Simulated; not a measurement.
# Sb2O3 (Senarmontite, Fd-3m): from the cell to its phonons

Aim: the vibrations of Sb2O3 (Senarmontite, Fd-3m), their spectra, and whether the structure is stable.

Method: DFT PBEsol, scalar-relativistic, plane waves, PAW; PAW set soft_1.

Most raw output is cut from this account.

**1. The structure**

The structure is cubic, space group Fd-3m (No. 227). The conventional cell has a = 11.100 Å, b = 11.100 Å, c = 11.100 Å, α = 90.00°, β = 90.00°, γ = 90.00°. Nearest to Sb lie 3 O at 2.01 Å. O has 2 Sb at 2.01 Å nearest. Farther neighbours and most contacts between anions are not listed.

**2. Rough relaxation**

A rough relaxation comes first, because large forces or stress need no tight tolerances yet.

File input.yaml:

```yaml
crystal:
  lattice:
    - [0.0, 5.55, 5.55]
    - [5.55, 0.0, 5.55]
    - [5.55, 5.55, 0.0]
  atoms:
    - { symbol: Sb, position: [0.885, 0.885, 0.885] }
    - { symbol: Sb, position: [0.905, 0.365, 0.365] }
    - { symbol: Sb, position: [0.885, 0.885, 0.345] }
    - { symbol: Sb, position: [0.365, 0.905, 0.365] }
    - { symbol: Sb, position: [0.345, 0.885, 0.885] }
    - { symbol: Sb, position: [0.365, 0.365, 0.365] }
    - { symbol: Sb, position: [0.885, 0.345, 0.885] }
    - { symbol: Sb, position: [0.365, 0.365, 0.905] }
    - { symbol: O, position: [0.805, 0.195, 0.195] }
    - { symbol: O, position: [0.445, 0.055, 0.445] }
    - { symbol: O, position: [0.195, 0.805, 0.805] }
    - { symbol: O, position: [0.055, 0.445, 0.055] }
    - { symbol: O, position: [0.195, 0.805, 0.195] }
    - { symbol: O, position: [0.445, 0.445, 0.055] }
    - { symbol: O, position: [0.805, 0.195, 0.805] }
    - { symbol: O, position: [0.055, 0.055, 0.445] }
    - { symbol: O, position: [0.445, 0.055, 0.055] }
    - { symbol: O, position: [0.195, 0.195, 0.805] }
    - { symbol: O, position: [0.055, 0.445, 0.445] }
    - { symbol: O, position: [0.805, 0.805, 0.195] }
kpoints:
  mp_grid: { grid: [4, 4, 4] }
hamiltonian:
  xc: pbesol
  pseudopotentials: { kind: paw, paw: { folder: soft_1 }, xc_functional: pbe }
scf:
  occupations: { method: gaussian, width: 0.1 }
output:
  forces: true
  stress: true
  eigenvalues: true
relax:
  adjacent_minimum: "off"
  f_tol: 0.05
  max_steps: 80
  cell: { stress_tol: 0.5 }
```

Launch:

```sh
$ dft run input.yaml --threads 4 --pin off --max-ram 8192MiB --backend cpu --events-out ev --progress --plain --runs-dir out
```

It took 81 s on 4 threads of Intel Xeon at 2.50GHz (Skylake/Cascade Lake), shared host; peak memory 1.2 GiB.

Step by step:

```csv
step,energy less that of the first step (eV),largest force component (eV/Å),pressure (GPa),volume (Å³)
1,0.0000,0.6016,0.09,341.91
2,0.2499,0.9332,-4.32,345.43
3,-0.2765,0.1026,-0.77,338.11
4,-0.2835,0.0612,-0.46,337.57
5,-0.2872,0.0049,0.07,337.46
6,-0.2799,0.0050,0.02,337.46
```

The log counts 1 steps on a newly chosen plane-wave basis, not all of them marked here; energy and pressure can jump at such steps. Relaxation step 2 was tried and not accepted.

Forces are held to the 48 operations that the run works with; a distortion that breaks them can't arise in this run.

```csv
"conventional cell, symmetrised",before,after,change
a (Å),11.100,11.052,-0.4 %
b (Å),11.100,11.052,-0.4 %
c (Å),11.100,11.052,-0.4 %
volume (Å³/atom),17.10,16.87,-1.3 %
```

The atoms that moved most (Å, as changes of fractional coordinates times the final cell):

| atom | dx | dy | dz | length |
| --- | --- | --- | --- | --- |
| O15 | 0.000 | 0.047 | 0.000 | 0.047 |
| O20 | 0.000 | 0.000 | 0.047 | 0.047 |
| O11 | 0.047 | 0.000 | 0.000 | 0.047 |
| O9 | -0.047 | 0.000 | 0.000 | 0.047 |
| O19 | -0.047 | 0.000 | 0.000 | 0.047 |
| O14 | 0.000 | 0.000 | -0.047 | 0.047 |
| O13 | 0.000 | -0.047 | 0.000 | 0.047 |
| O10 | 0.000 | -0.047 | 0.000 | 0.047 |

This step gave:

```
pressure           : 0.02420 GPa
gap on the k-mesh  : 2.959 eV
volume per atom    : 16.87 Å³
direct gap on mesh : 3.207 eV
```

In this step the volume went from 17.10 to 16.87 Å³/atom.

**3. Bringing the structure to rest**

The cell and atoms are relaxed, since residual forces and stress would shift the frequencies.

File input.yaml:

```yaml
crystal:
  lattice:
    - [0.0, 5.5258313967, 5.5258313967]
    - [5.5258313967, 0.0, 5.5258313967]
    - [5.5258313967, 5.5258313967, 0.0]
  atoms:
    - { symbol: Sb, position: [0.8830813919, 0.8830813919, 0.8830813919] }
    - { symbol: Sb, position: [0.8992441757, 0.3669186081, 0.3669186081] }
    - { symbol: Sb, position: [0.8830813919, 0.8830813919, 0.3507558243] }
    - { symbol: Sb, position: [0.3669186081, 0.8992441757, 0.3669186081] }
    - { symbol: Sb, position: [0.3507558243, 0.8830813919, 0.8830813919] }
    - { symbol: Sb, position: [0.3669186081, 0.3669186081, 0.3669186081] }
    - { symbol: Sb, position: [0.8830813919, 0.3507558243, 0.8830813919] }
    - { symbol: Sb, position: [0.3669186081, 0.3669186081, 0.8992441757] }
    - { symbol: O, position: [0.8092859886, 0.1907140114, 0.1907140114] }
    - { symbol: O, position: [0.4407140114, 0.0592859886, 0.4407140114] }
    - { symbol: O, position: [0.1907140114, 0.8092859886, 0.8092859886] }
    - { symbol: O, position: [0.0592859886, 0.4407140114, 0.0592859886] }
    - { symbol: O, position: [0.1907140114, 0.8092859886, 0.1907140114] }
    - { symbol: O, position: [0.4407140114, 0.4407140114, 0.0592859886] }
    - { symbol: O, position: [0.8092859886, 0.1907140114, 0.8092859886] }
    - { symbol: O, position: [0.0592859886, 0.0592859886, 0.4407140114] }
    - { symbol: O, position: [0.4407140114, 0.0592859886, 0.0592859886] }
    - { symbol: O, position: [0.1907140114, 0.1907140114, 0.8092859886] }
    - { symbol: O, position: [0.0592859886, 0.4407140114, 0.4407140114] }
    - { symbol: O, position: [0.8092859886, 0.8092859886, 0.1907140114] }
kpoints:
  mp_grid: { grid: [4, 4, 4] }
hamiltonian:
  xc: pbesol
  pseudopotentials: { kind: paw, paw: { folder: soft_1 }, xc_functional: pbe }
scf:
  occupations: { method: gaussian, width: 0.02 }
output:
  forces: true
  stress: true
  eigenvalues: true
relax:
  adjacent_minimum: "off"
  f_tol: 0.005
  max_steps: 80
  cell: { stress_tol: 0.05 }
```

Wall time 29 s (4 threads); peak memory 1.2 GiB.

Little changed from the start: no atom moved by 0.005 Å and no cell edge by 0.1 %.

Numbers from this step:

```
pressure : 0.02422 GPa
```

In this step the volume went from 16.87 to 16.87 Å³/atom.

**4. Relaxing to small forces for the phonons**

Phonons need a cell at rest on their own settings, so the relaxation is repeated with tight tolerances on forces and stress, using the mesh and the filling of the phonon run that follows.

Changes to input.yaml since step 3:

```diff
@@ -32,3 +32,3 @@
 scf:
-  occupations: { method: gaussian, width: 0.02 }
+  occupations: { method: fixed }
 output:
@@ -37,6 +37,10 @@
   eigenvalues: true
+  write_density: true
+  write_potential: true
+  elf: true
+  volumetric_format: npy
 relax:
   adjacent_minimum: "off"
-  f_tol: 0.005
-  max_steps: 80
-  cell: { stress_tol: 0.05 }
+  f_tol: 0.001
+  max_steps: 60
+  cell: { stress_tol: 0.01 }
```

Run time: 81 s. Hardware: 4 threads; peak memory 1.2 GiB; 4.7 min of CPU time.

Little changed from the start: no atom moved by 0.005 Å and no cell edge by 0.1 %.

Numbers from this step:

```
pressure           : 0.006698 GPa
gap on the k-mesh  : 2.968 eV
volume per atom    : 16.91 Å³
direct gap on mesh : 3.214 eV
```

Valence density in the ac plane at fractional y = 0.350, with atoms of Sb within 0.2 Å of it. It is the smooth field of the valence electrons, not physical close to the nuclei.

Ten steps, logarithmic in the rise over the least value, from '0' (0 e/Å³) to '9' (13 e/Å³), each cell a mean:
```
1112247886322111367752
2111136998521111369985
3110125899631011258997
4211112577631111236897
3222111244432111223566
2222110122221001122233
1111110001111000111111
1111100000000000011111
2211111000000000011011
3332112110000001121112
4553223332100001233322
4554336764210001246653
3444347997420001247986
4333336999631000247998
5222224799731000125898
5211012467632100012567
3210001234321101111234
3321000233321111111112
4443101234432111221012
3554211234553111221111
2454322234553211222111
1234335543443211234321
```
Columns run along a (7.8 Å), rows up along c (7.8 Å). Atoms in or near the plane, at fractional coordinates: Sb at (0.90, 0.37), Sb at (0.37, 0.37), Sb at (0.88, 0.88), Sb at (0.37, 0.90).

Electrostatic potential energy in the ac plane at fractional y = 0.350, with atoms of Sb within 0.2 Å of it. With pseudopotentials it is smooth inside the atoms' cores, unlike the true potential.

Ten even steps from '_' (-33 eV) to '@' (12 eV), each cell a mean:
```
@@@@@@@@%%--______..++%%@@@@@@%%++..____::**
##@@@@@@%%++________..##@@@@@@%%++________::
==%%@@@@@@##::________++%%@@@@@@##::________
--##@@@@@@@@**::______==%%@@@@@@%%**..______
--##@@@@@@@@@@##==::--**%%@@@@@@@@%%**::__..
**%%@@@@@@@@@@@@%%####%%@@@@@@@@@@@@%%##++++
%%@@@@@@@@@@@@@@@@@@@@@@@@@@@@@@@@@@@@@@%%%%
@@@@@@@@@@@@@@@@@@@@@@@@@@@@@@@@@@@@@@@@@@@@
@@@@@@@@@@@@@@@@@@@@@@@@@@@@@@@@@@@@@@@@@@@@
@@@@@@@@@@%%%%%%@@@@@@@@@@@@@@@@@@%%%%%%@@@@
%%++**%%%%**====**%%@@@@@@@@@@@@%%**==++##%%
%%++--**##==..__..==%%@@@@@@@@@@##--____..++
**##**##%%==______..==%%@@@@@@@@##::______..
::##%%@@%%++..______..**@@@@@@@@%%==________
..++%%@@@@%%--________==%%@@@@@@@@##::______
..++%%@@@@@@##--..__..==%%@@@@@@@@@@**::____
==##%%@@@@@@@@%%++====**%%@@@@@@@@@@@@##++--
##%%@@@@@@@@@@@@%%%%##%%@@@@@@@@@@@@@@@@%%%%
%%**##@@@@@@@@@@@@##**%%@@@@@@@@@@@@@@@@@@@@
@@++==##@@%%%%%%%%**--**@@@@@@@@@@@@@@@@@@@@
@@##++**%%##++++####++++@@@@@@@@%%####%%@@@@
@@@@@@%%##==....::**%%%%@@@@@@%%**----==##@@
```
Columns run along a (7.8 Å; values clipped at the 3rd and 97th percentile), rows up along c (7.8 Å). Atoms in or near the plane, at fractional coordinates: Sb at (0.90, 0.37), Sb at (0.37, 0.37), Sb at (0.88, 0.88), Sb at (0.37, 0.90).

ELF in the ac plane at fractional y = 0.350, with atoms of Sb within 0.2 Å of it. It is the smooth field of the valence electrons, not physical close to the nuclei.

Values, 12 rows by 16 columns, each cell a mean:
```
0.15 0.17 0.28 0.25 0.22 0.08 0.12 0.25 0.32 0.24 0.09 0.20 0.31 0.13 0.18 0.29
0.26 0.17 0.11 0.12 0.34 0.24 0.09 0.23 0.36 0.13 0.09 0.19 0.27 0.15 0.07 0.16
0.28 0.28 0.39 0.24 0.20 0.51 0.53 0.53 0.60 0.30 0.15 0.37 0.34 0.26 0.26 0.28
0.16 0.15 0.30 0.33 0.12 0.14 0.51 0.73 0.73 0.35 0.08 0.21 0.35 0.24 0.14 0.18
0.35 0.24 0.09 0.10 0.14 0.17 0.14 0.14 0.18 0.09 0.09 0.18 0.18 0.12 0.07 0.17
0.76 0.79 0.50 0.21 0.37 0.54 0.66 0.54 0.15 0.05 0.38 0.72 0.59 0.42 0.23 0.35
0.56 0.78 0.76 0.41 0.25 0.19 0.34 0.65 0.67 0.16 0.30 0.76 0.58 0.27 0.18 0.24
0.25 0.44 0.57 0.41 0.22 0.10 0.06 0.29 0.63 0.36 0.08 0.38 0.59 0.30 0.07 0.09
0.23 0.19 0.14 0.13 0.15 0.21 0.18 0.25 0.41 0.26 0.09 0.11 0.22 0.37 0.27 0.19
0.50 0.51 0.27 0.07 0.09 0.34 0.52 0.47 0.28 0.11 0.15 0.37 0.32 0.13 0.14 0.29
0.76 0.80 0.68 0.34 0.14 0.33 0.70 0.80 0.73 0.33 0.08 0.25 0.36 0.24 0.08 0.29
0.45 0.76 0.75 0.45 0.23 0.22 0.38 0.66 0.79 0.61 0.12 0.17 0.27 0.26 0.21 0.13
```
Columns run along a (7.8 Å), rows up along c (7.8 Å). Atoms in or near the plane, at fractional coordinates: Sb at (0.90, 0.37), Sb at (0.37, 0.37), Sb at (0.88, 0.88), Sb at (0.37, 0.90).

The largest force component left is 0.13 meV/Å and the pressure is 0.007 GPa, within the tolerances set. The cell now holds 16.91 Å³/atom.

**5. Modes at Γ**

The zone centre is the only wavevector solved here; it holds the modes that light can see, as far as symmetry allows. No field response is asked.

File input.yaml:

```yaml
crystal:
  lattice:
    - [0.0, 5.5293223837, 5.5293223837]
    - [5.5293223837, 0.0, 5.5293223837]
    - [5.5293223837, 5.5293223837, 0.0]
  atoms:
    - { symbol: Sb, position: [0.8831788094, 0.8831788094, 0.8831788094] }
    - { symbol: Sb, position: [0.8995364282, 0.3668211906, 0.3668211906] }
    - { symbol: Sb, position: [0.8831788094, 0.8831788094, 0.3504635718] }
    - { symbol: Sb, position: [0.3668211906, 0.8995364282, 0.3668211906] }
    - { symbol: Sb, position: [0.3504635718, 0.8831788094, 0.8831788094] }
    - { symbol: Sb, position: [0.3668211906, 0.3668211906, 0.3668211906] }
    - { symbol: Sb, position: [0.8831788094, 0.3504635718, 0.8831788094] }
    - { symbol: Sb, position: [0.3668211906, 0.3668211906, 0.8995364282] }
    - { symbol: O, position: [0.8094340578, 0.1905659422, 0.1905659422] }
    - { symbol: O, position: [0.4405659422, 0.0594340578, 0.4405659422] }
    - { symbol: O, position: [0.1905659422, 0.8094340578, 0.8094340578] }
    - { symbol: O, position: [0.0594340578, 0.4405659422, 0.0594340578] }
    - { symbol: O, position: [0.1905659422, 0.8094340578, 0.1905659422] }
    - { symbol: O, position: [0.4405659422, 0.4405659422, 0.0594340578] }
    - { symbol: O, position: [0.8094340578, 0.1905659422, 0.8094340578] }
    - { symbol: O, position: [0.0594340578, 0.0594340578, 0.4405659422] }
    - { symbol: O, position: [0.4405659422, 0.0594340578, 0.0594340578] }
    - { symbol: O, position: [0.1905659422, 0.1905659422, 0.8094340578] }
    - { symbol: O, position: [0.0594340578, 0.4405659422, 0.4405659422] }
    - { symbol: O, position: [0.8094340578, 0.8094340578, 0.1905659422] }
kpoints:
  mp_grid: { grid: [4, 4, 4] }
hamiltonian:
  xc: pbesol
  pseudopotentials: { kind: paw, paw: { folder: soft_1 }, xc_functional: pbe }
scf:
  occupations: { method: fixed }
output:
  eigenvalues: true
phonons:
  method: dfpt
```

The job ended after 7.5 min (4 threads; peak memory 5 GiB; 25 min of CPU time).

Numbers from this step:

| Quantity | Value |
| --- | --- |
| sum-rule residual before enforcement | 3.54e-5 eV/Å² |
| point group | m-3m |
| highest optical mode at the zone centre (no LO-TO term) | 677.2 cm⁻¹ |
| lowest optical zone-centre mode | 55.74 cm⁻¹ |

Without the LO-TO term. Patterns of degenerate modes are one choice out of their space. The modes at Γ (shares of kinetic energy by element, %); the lowest 24 and highest 6 of 60:

```
mode  frequency (cm⁻¹)  symmetry  Sb %  O %
   1               0.0  acoustic    84   16
   2               0.0  acoustic    84   16
   3               0.0  acoustic    84   16
   4              55.7       T1g    90   10
   5              55.7       T1g    90   10
   6              55.7       T1g    90   10
   7              67.5       T2u    92    8
   8              67.5       T2u    92    8
   9              67.5       T2u    92    8
  10              84.8       T2g    89   11
  11              84.8       T2g    89   11
  12              84.8       T2g    89   11
  13             111.2        Eg    81   19
  14             111.2        Eg    81   19
  15             129.4        Eu    58   42
  16             129.4        Eu    58   42
  17             165.1       T1g     4   96
  18             165.1       T1g     4   96
  19             165.1       T1g     4   96
  20             169.0       T1u    85   15
  21             169.0       T1u    85   15
  22             169.0       T1u    85   15
  23             180.2       T2g    71   29
  24             180.2       T2g    71   29
  55             670.4       T2g     6   94
  56             670.4       T2g     6   94
  57             670.4       T2g     6   94
  58             677.2       T1u     6   94
  59             677.2       T1u     6   94
  60             677.2       T1u     6   94
```

Displacements in mode 5 (55.7 cm⁻¹), the largest set to 1:
```
Sb1 -0.64  0.34  0.30
Sb2 -0.64 -1.00  0.36
Sb3  0.70 -1.00 -0.30
Sb4  0.70  0.34 -0.36
Sb5  0.64  1.00 -0.36
Sb6  0.64 -0.34 -0.30
Sb7 -0.70 -0.34  0.36
Sb8 -0.70  1.00  0.30
O9   0.00 -0.08  0.86
O10 -0.38  0.00  0.83
O11  0.00  0.00  0.86
O12 -0.47  0.00  0.88
O13  0.47  0.00 -0.88
O14  0.43 -0.02  0.00
O15  0.38  0.00 -0.83
O16  0.43 -0.06  0.00
```

Displacements in mode 39 (349.0 cm⁻¹), the largest set to 1:
```
Sb1 -0.01  0.22 -0.21
Sb2 -0.01 -0.22  0.21
Sb3  0.01 -0.22 -0.21
Sb4  0.01  0.22  0.21
Sb5 -0.01 -0.22  0.21
Sb6 -0.01  0.22 -0.21
Sb7  0.01  0.22  0.21
Sb8  0.01 -0.22 -0.21
O9  -0.04  0.00  0.00
O10  0.00 -1.00  0.00
O11  0.04  0.00  0.00
O12  0.00  1.00  0.00
O13  0.00  1.00  0.00
O14  0.00  0.00  0.96
O15  0.00 -1.00  0.00
O16  0.00  0.00 -0.96
```

Before it was imposed, the acoustic sum rule was missed by 3.5e-5 eV/Å². Small misses are needed for a sound result but don't prove that mesh and cutoff are converged. The lowest optical mode is real, 55.7 cm⁻¹.

**6. Results**

| Property | Result |
| --- | --- |
| space group after relaxation (within 0.01 Å) | Fd-3m |
| volume per atom | 16.9 Å³ |
| gap on the k-mesh | 2.97 eV |
| highest optical mode at the zone centre (no LO-TO term) | 677 cm⁻¹ |
| lowest optical zone-centre mode | 55.7 cm⁻¹ |
| imaginary modes at Γ (the only wavevector solved) | none |

What this shows: The structure is stable against zone-centre distortions, since no mode there is imaginary; other wavevectors were not solved, so zone-boundary instabilities are untested. Without the field, the optical modes at Γ span 56 to 677 cm⁻¹. No dispersion was computed. The highest mode in this list at Γ, 677.2 cm⁻¹, is mostly motion of O (94 % of the kinetic energy). Spin-orbit coupling is left out, which can matter for the heavy elements here. The PAW files were made for PBE and serve the other functionals too. These are harmonic frequencies at zero temperature: anharmonic shifts, linewidths and thermal expansion are left out.

[Logs are printed without paths, hosts, clocks, repeated set-up lines and the standing remarks that a program may print on its own settings, such as how far it seeks lower states.]

[Hosts, paths, dates, database ids (printed as entryN), source tags and the programs' standing remarks are cut or masked in the printed files.]
